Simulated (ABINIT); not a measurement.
Planning a run of ABINIT 10.8.3 on Cs2SnI6 (Fm-3m). The input:

```
acell 3*1.0 Angstrom
rprim 
  -0.000000000000 5.813800000000 5.813800000000
  5.813800000000 -0.000000000000 5.813800000000
  5.813800000000 5.813800000000 -0.000000000000
ntypat 3
znucl 55 50 53
natom 9
typat 1 1 2 3 3 3 3 3 3
xred 
  0.250000000000 0.250000000000 0.250000000000
  0.750000000000 0.750000000000 0.750000000000
  0.000000000000 0.000000000000 0.000000000000
  0.754640000000 0.245360000000 0.245360000000
  0.245360000000 0.754640000000 0.245360000000
  0.245360000000 0.754640000000 0.754640000000
  0.754640000000 0.245360000000 0.754640000000
  0.245360000000 0.245360000000 0.754640000000
  0.754640000000 0.754640000000 0.245360000000
pp_dirpath "pseudos"
pseudos "Cs.upf, Sn.upf, I.upf"
ecut 38
ngkpt 2 2 2
nshiftk 1
shiftk 0 0 0
kptopt 1
chksymbreak 0
istwfk *1
occopt 1
irdwfk 1
optdriver 4
nband 279
gwcalctyp 0
ecutsigx 38
symsigma 1
nkptgw 1
kptgw 
  0.0000000000 0.0000000000 0.0000000000
bdgw 
  93 99
ecuteps 3.2
irdscr 1
ppmodel 1
indata_prefix "in"
outdata_prefix "out"
tmpdata_prefix "tmp"
```

```sh
OMP_NUM_THREADS=1 mpirun -n 16 abinit run.abi > log
```

Estimate wall time and host memory on 16 MPI ranks of Arm Neoverse N1, shared host.

It took 36 s; on shared hardware allow 18 s to 72 s. Peak host memory was 15 GiB.

[Paths, hosts, dates, memory and timing lines, banners, echoed tables and standing remarks are left out of the program output.]

[Logs are printed without paths, hosts, clocks, repeated set-up lines and the standing remarks that a program may print on its own settings, such as how far it seeks lower states.]

[Runs of the session that timed out or met a known fault of the program may be left out.]

[Hosts, paths, dates, database ids (printed as entryN), source tags and the programs' standing remarks are cut or masked in the printed files.]

[G0W0 gaps are taken among the corrected bands and points alone; a level outside them can change the order at an edge.]

[Where the unnamed code stands beside ABINIT at settings called matched, ABINIT's density can come from a denser mesh and the files from another edition; pairs whose starting gaps differed by over 0.03 eV were left out, so agreement reads better than it is.]
